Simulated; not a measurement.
# The vacancy V_B in BP (F-43m) at charge −1, part 2 of 2

One charge state (−1) of a vacancy in BP (F-43m), run in a cell of 54 host atoms with 1 B taken out.

Plane-wave PAW DFT, r2SCAN; relaxation and single points of a defect supercell at fixed charge in a uniform background.

So far: The starting structure; Relaxation, r2SCAN.

**3. Single point**

Level of this step: plane-wave PAW DFT, r2SCAN; single point of a charged defect supercell on the structure relaxed with r2SCAN; PAW set soft_1.

This run also reports how far each state near the gap is spread.

The input, qm1.point/input.yaml:

```yaml
crystal:
  checkpoint: "../qm1.relax.run"
  host: checkpoint
total_charge: -1
basis:
  ecutwfc: 500
  xc_grid: 2
hamiltonian:
  xc: r2scan
  pseudopotentials: { kind: paw, paw: { folder: soft_1 } }
kpoints:
  mp_grid: { grid: [2, 2, 2], shift: [0.5, 0.5, 0.5] }
scf:
  occupations: { method: fixed }
  max_iter: 80
output:
  forces: true
  eigenvalues: true
  charged_corrections:
    epsilon: 9.31
    static_epsilon: 9.42
    defect_position: [0.666667, 0.333333, 0.666667]
  eigenstates: { localisation: true }
  populations: true
  band_densities: [{ bands: [v1, v1] }, { bands: [c1, c1] }]
  write_density: true
  write_potential: true
  volumetric_format: npy
checkpoint:
  read: "../qm1.relax.run"
  write: "../qm1.point.run"
  compress: false
  write_wavefunctions: false
  write_every: 100000
```

Launch:

```
> dft run input.yaml --threads 4 --pin off --max-ram 7536MiB --backend cpu --events-out ev --progress --plain --runs-dir out
```

Numbers of over 12 decimals in the logs are rounded to 6 here.

What it wrote:

```text
[...]
crystal.checkpoint: the structure is that of <dir>, a `relax` run, at its step 7: its result, under r2scan at a charge of -1 e; 53 atoms read, 0 with a starting moment; crystal.structure_sha256 for this input is
[...]
Crystal: 53 atoms, lattice volume = 688.559 Å³
Basis set: ecut = 500 eV, 17477 PW (Γ), exchange–correlation on 150×150×150 points (8 copies of the dense FFT grid, shifted against one another)
Bands: 160, of which v1, the nominal top of the filled ones, is band 107 counted from 1 (106 counted from 0)
Symmetry: 1 space group operations
[...]
k-points: 4 of 8 (time reversal used)
[...]
Stability of the state it starts from, as read at its close in the unpolarized treatment: not read negative (Ritz values of 1 − χ₀K, real part plus size of imaginary part, from 1.0 to 2.3, by its mixing steps under no symmetry)
[...]
SCF iter   1: F=—  HF=-24578.909837 eV  |F-HF|=—  |Δ(HF+E_count)|=         —  Δρ=9.78e-7  dr2=6.78e-9  dr2_τ=8.79e-11  ethr=1.01e-11  ⟨swp⟩=3.0  Hψ=1502  notcnv=0
[...]
SCF iter   2: F=-24578.909837 eV  HF=-24578.909837 eV  |F-HF|=2.28e-9  |Δ(HF+E_count)|=   3.31e-9  Δρ=6.56e-7  dr2=3.01e-9  dr2_τ=3.73e-11  ethr=3.17e-12  ⟨swp⟩=9.0  Hψ=3101  notcnv=0
SCF 1 converged in 2 iterations: F = -24578.909837 eV  dr2 = 3.01e-9
[...]
SCF converged after 2 iterations
Free energy (F): -24578.909837 eV
[...]
Internal energy: -24578.909837 eV  (E = F + TS)
E sigma→0 (E₀):  -24578.909837 eV
Fermi energy:    8.673314 eV
[...]
--- Forces (eV/Å), atoms counted from 1 ---
  atom   1  B      0.00024780     0.00047546     0.00061597
  atom   2  P     -0.00137661     0.00057792    -0.00055324
  [... 8 atoms left out ...]
  atom  11  B      0.00073196     0.00012494     0.00045638
  [... 10 atoms left out ...]
  atom  22  P      0.00059347    -0.00570474     0.00084922
  [... 1 atom left out ...]
  atom  24  P      0.00187911     0.00118258     0.00389895
  [... 3 atoms left out ...]
  atom  28  P     -0.00307174     0.00023108    -0.00537353
  atom  29  B      0.00100277     0.00145484     0.00140447
  [... 5 atoms left out ...]
  atom  35  B      0.00369571    -0.00321200     0.00384382
  [... 1 atom left out ...]
  atom  37  B     -0.00026143     0.00099050    -0.00073243
  [... 2 atoms left out ...]
  atom  40  P      0.00099224     0.00070860    -0.00205743
  [... 4 atoms left out ...]
  atom  45  B     -0.00024132     0.00031366     0.00061483
  [... 4 atoms left out ...]
  atom  50  B      0.00150156    -0.00008119     0.00049164
  [... 3 atoms left out ...]
  max |Σ_I F_I| component: 2.56e-3 eV/Å
--- Charged-cell corrections in eV (Makov–Payne, q = -1.000 e, ε = 9.310 of the electrons, 9.420 with the ions) ---
[...]
E_corr1          = +0.252948  (monopole, q²α_M/2εL)
  F Makov-Payne    = n/a  (the rows are of the electrons' constant alone; dft place-levels tells what screens the charge)
[...]
--- Band table (eV) ---
[...]
[... further k-points left out ...]
--- Löwdin populations: 53 sites ---
  site symbol       q [e]
     0      B      3.5736
     1      P      4.3622
  [... 8 atoms left out ...]
    10      B      3.5731
  [... 10 atoms left out ...]
    21      P      4.7143
  [... 1 atom left out ...]
    23      P      4.6153
  [... 3 atoms left out ...]
    27      P      4.6013
    28      B      3.5677
  [... 5 atoms left out ...]
    34      B      3.5741
  [... 1 atom left out ...]
    36      B      3.5583
  [... 2 atoms left out ...]
    39      P      4.6441
  [... 4 atoms left out ...]
    44      B      3.5744
  [... 4 atoms left out ...]
    49      B      3.5594
  [... 3 atoms left out ...]
  spilling = 0.008007 (of n_electrons = 214.000000)
--- Band densities, each state counted as filled ---
  window                                       electrons  max residual (eV)  cut levels
  bands: [v1, v1]                               2.000000             3.3e-9           0
  bands: [c1, c1]                               2.000000             2.3e-5           0
```

Elapsed: 28 s, on 4 threads of Arm Neoverse V1, shared host; peak memory 2.7 GiB.

From eigenstates.tsv, first k-point; energies on the run's zero. The participation number counts the atoms that a state is spread over, of 53; bands count from 0.

```tsv
spin	band	energy (eV)	occupation	participation	largest share on	share
both	101	6.650	2.00	44.4	P22	0.04
both	102	6.672	2.00	46.3	P22	0.03
both	103	7.329	2.00	43.1	P28	0.04
both	104	7.333	2.00	43.0	P40	0.04
both	105	8.228	2.00	5.9	P22	0.39
both	106	8.673	2.00	7.6	P40	0.32
both	107	8.732	0.00	8.3	P28	0.27
both	108	9.812	0.00	51.2	P8	0.03
both	109	9.840	0.00	50.8	P12	0.03
both	110	9.860	0.00	50.0	P49	0.03
both	111	10.066	0.00	47.5	B48	0.03
```

Valence electrons by atom (Löwdin), nearest atoms first, with the excess over far atoms of the same element, which can also hold differences between inequivalent host sites (the log counts sites from 0):

```tsv
atom	distance from the centre (Å)	electrons	excess
P22	2.05	4.714	0.335
P40	2.07	4.644	0.265
P28	2.07	4.601	0.222
P24	2.08	4.615	0.236
B50	3.26	3.559	-0.015
B37	3.27	3.558	-0.016
B11	3.28	3.573	-0.001
B29	3.29	3.568	-0.006
```

Smooth density of the highest filled band in the ac plane at fractional y = 0.333, through the centre, with atoms of B within 0.45 Å of it.

Values in units of 1e-2 Å⁻³, 13 rows by 16 columns, each cell a mean:
```
0.1 0.1 0.1 0.1 0.1 0.6 1.3 0.7 0.5 0.7 1.1 0.5 0.2 0.1 0.1 0.1
0.0 0.0 0.0 0.1 0.2 0.1 0.2 0.5 2.7 4.1 1.6 0.3 0.1 0.1 0.1 0.1
0.1 0.0 0.0 0.1 0.3 0.2 0.0 0.3 1.9 4.7 3.2 0.7 0.1 0.0 0.1 0.2
0.5 0.4 0.3 0.4 0.6 0.5 0.3 0.5 1.1 1.0 0.8 0.4 0.6 0.4 0.3 0.4
1.1 1.6 1.1 1.2 1.8 1.1 1.2 0.8 4.3 4.9 1.3 0.6 2.9 3.8 1.0 1.2
0.8 0.7 1.2 0.9 1.4 0.8 0.8 0.8 2.3 8.6 5.7 1.6 3.2 7.2 2.8 0.7
0.8 0.3 0.2 0.3 0.3 0.3 0.1 0.6 0.9 1.3 2.7 1.5 0.9 2.1 1.4 0.6
0.8 0.2 0.0 0.0 0.1 0.1 0.0 0.1 0.5 1.2 1.0 0.3 0.1 0.1 0.3 1.3
0.8 0.7 0.5 0.2 0.1 0.1 0.1 0.1 0.4 0.8 1.1 0.5 0.2 0.1 0.2 0.7
0.9 1.8 1.6 0.6 0.1 0.1 0.1 0.2 0.5 1.6 1.8 0.8 0.2 0.3 0.2 0.2
0.1 0.3 0.6 0.8 0.8 0.3 0.0 0.1 0.5 1.1 1.1 0.5 0.1 0.1 0.1 0.1
0.0 0.0 0.1 0.7 1.6 0.6 0.1 0.1 0.3 1.1 1.2 0.4 0.1 0.0 0.1 0.1
0.1 0.0 0.0 0.2 1.2 0.8 0.6 0.8 0.8 0.8 1.2 0.6 0.1 0.0 0.0 0.1
```
Columns run along a (9.9 Å), rows up along c (9.9 Å). Atoms in or near the plane, at fractional coordinates: B at (0.00, 0.00), B at (0.00, 0.33), B at (0.00, 0.67), B at (0.33, 0.00), B at (0.33, 0.33), B at (0.34, 0.67), B at (0.66, 0.00), B at (0.67, 0.34).

Smooth density of the lowest empty band in the ac plane at fractional y = 0.333, through the centre, with atoms of B within 0.45 Å of it.

Ten steps, logarithmic in the rise over the least value, from '_' (0.01 × 1e-2 Å⁻³) to '@' (9.62 × 1e-2 Å⁻³), each cell a mean:
```
......____........--++++====------====--::........______
__........::::::::::--======++++====----::::::--::....__
________..::::::::......--**##%%%%##++--....::::--::..__
__________....::....____--++%%@@@@@@%%++--..__..::::::__
______________....______::==**%%@@@@%%**==::____..::::..
__..............________..--==++**##****==--::....::::..
::------::::------..::..::--==============++==--..::--::
--++++========++++--====::==++**++==..::==**##**==::====
====++++++++++++++==++++==--**####**--..==##%%%%##==--++
++====++++++++++======++++--++##%%##**----**%%@@%%**--==
++==----==++======----======--**##%%##==::++##@@@@##--==
++==--..::--------::::::--====--++****++::::++####**====
====--..__..::::::......::--------======::..::==++++--==
==--::..______......______..::--------::....__..::--====
==::....________....________..::--====--::______..::==++
--------::..______________..::----------::..______::--==
==++++++==--::..______....::--====++++--::....__....::::
::==++++++++--::..______..::--==========::..........::..
..::--==++++====--..______::--==++====--::..............
____..::--++++++==::______..--==++++==--..______......__
______..::==++**++--..______..--++**++--::__________..__
________..--==++++==::..::::::::==++++==::..________....
..________..--++**==::----====----==++==--..________....
..__________..--==--================----::..________....
```
Columns run along a (9.9 Å), rows up along c (9.9 Å). Atoms in or near the plane, at fractional coordinates: B at (0.00, 0.00), B at (0.00, 0.33), B at (0.00, 0.67), B at (0.33, 0.00), B at (0.33, 0.33), B at (0.34, 0.67), B at (0.66, 0.00), B at (0.67, 0.34).

Electrostatic potential energy in the ac plane at fractional y = 0.333, through the centre, with atoms of B within 0.45 Å of it. With pseudopotentials it is smooth inside the atoms' cores, unlike the true potential.

Values in eV, 13 rows by 16 columns, each cell a mean:
```
-23  -4   1  -6  -2 -19 -12   1 -10  -3 -14 -19   2  -3  -3  -7
  7   8   3 -16 -10   6   8   7 -11 -16   3   8   8  -4 -19  -2
  8  11  10   5   1   6  11  12   9   5   8  11  11   9   3   2
 -9   8  10   8 -10 -16   4  11  12  12  12  12  12  11   4 -18
-31  -3   3   1  -6 -30 -16   6   5   9  12  13  11   5   3 -17
  1   4   0 -19  -7   2   2   5  -9  -9   8  12  11  -3 -15   0
  9  11   9   0  -3   6  10  10   4  -3   5  11  12   8  -3  -1
  1  10  11   8  -5  -4   8  11  10   0  -7   6  11  11   5  -8
-30  -1   6   5 -13 -33 -11   7   6  -3 -31 -21   5   6   4 -24
-10  -1  -1 -14  -3  -7  -5   3 -12  -8  -4  -9   3  -6 -11  -1
  8  10   6  -9  -8   6   9   9  -3 -12   3   9   9   2 -12  -2
  7  11  11   7   1   4  10  11   9   2   2   9  11  10   5   1
-22   5   9   7 -16 -28  -3   8   8  -6 -30 -12   8   9   4 -26
```
Columns run along a (9.9 Å; values clipped at the 3rd and 97th percentile), rows up along c (9.9 Å). Atoms in or near the plane, at fractional coordinates: B at (0.00, 0.00), B at (0.00, 0.33), B at (0.00, 0.67), B at (0.33, 0.00), B at (0.33, 0.33), B at (0.34, 0.67), B at (0.66, 0.00), B at (0.67, 0.34).

From the caveats of place-levels on the r2SCAN run of this state at a 2×2×2 shifted mesh, each cut to its opening words:

- charge −1: its alignment with the host at atomic sites is doubtful: the mean over the far sites moves by +0.0674 eV from their farther parts to their nearer, more than [...]
- charge −1: filled levels lie above empty ones at the fixed electron count

**4. Outcome**

```
charge                                                                 : −1
total moment                                                           : none, the run has no spin polarisation
energy over the lowest state of this charge, uncorrected               : 0.24 eV
energy gained in the first finished relaxation of this state as set up : 1.09 eV, from the randomly displaced start
largest displacement from the ideal sites                              : 0.08 Å
atoms nearest to the centre                                            : P 2.05, P 2.07, P 2.07, P 2.08, B 3.26, B 3.27, B 3.28, B 3.29, B 3.29, B 3.30, B 3.31, B 3.31, B 3.31, B 3.32 Å
correction by place-levels, image charge and alignment (r2SCAN)        : 0.44 eV
states at the filling edge                                             : highest filled above lowest empty
```

In words: At charge −1 the cell relaxes by 1.09 eV from its start (a figure that depends in part on that start) in its first finished relaxation; after the last one (r2SCAN) atoms stand up to 0.08 Å from the ideal sites. place-levels (r2SCAN) holds charge −1 at 2 μB (lowest) and 0 μB (0.25 eV over the lowest), and puts (0/−1) at 0.73 eV and (−1/−2) at 1.57 eV (with band filling) (no change of the lowest state) above the valence top, with a gap of 1.53 eV. Another run of this charge, with another spin or start, lies 0.24 eV lower under r2SCAN at a 2×2×2 shifted mesh, so this is not the ground state. The energy fell by 1.092 eV from the randomly displaced start; against the sites as typed, P28 ends farthest off, by 0.08 Å, once the mean shift is taken out. Under r2SCAN at a 2×2×2 shifted mesh, the highest filled level lies above the lowest empty one, over k-points or spin channels, which fixed occupations don't describe. Keep in mind: r2SCAN makes the gap too small and tends to spread out bound carriers.

[Logs are printed without paths, hosts, clocks, repeated set-up lines and the standing remarks that a program may print on its own settings, such as how far it seeks lower states.]

[Hosts, paths, dates, database ids (printed as entryN), source tags and the programs' standing remarks are cut or masked in the printed files.]

[A defect's name tells the site on which it was built; relaxed atoms can leave that site.]

[For some hosts the program warned that the k-mesh of the response run may be too coarse for force constants and the static dielectric constant; such warnings are not shown here.]
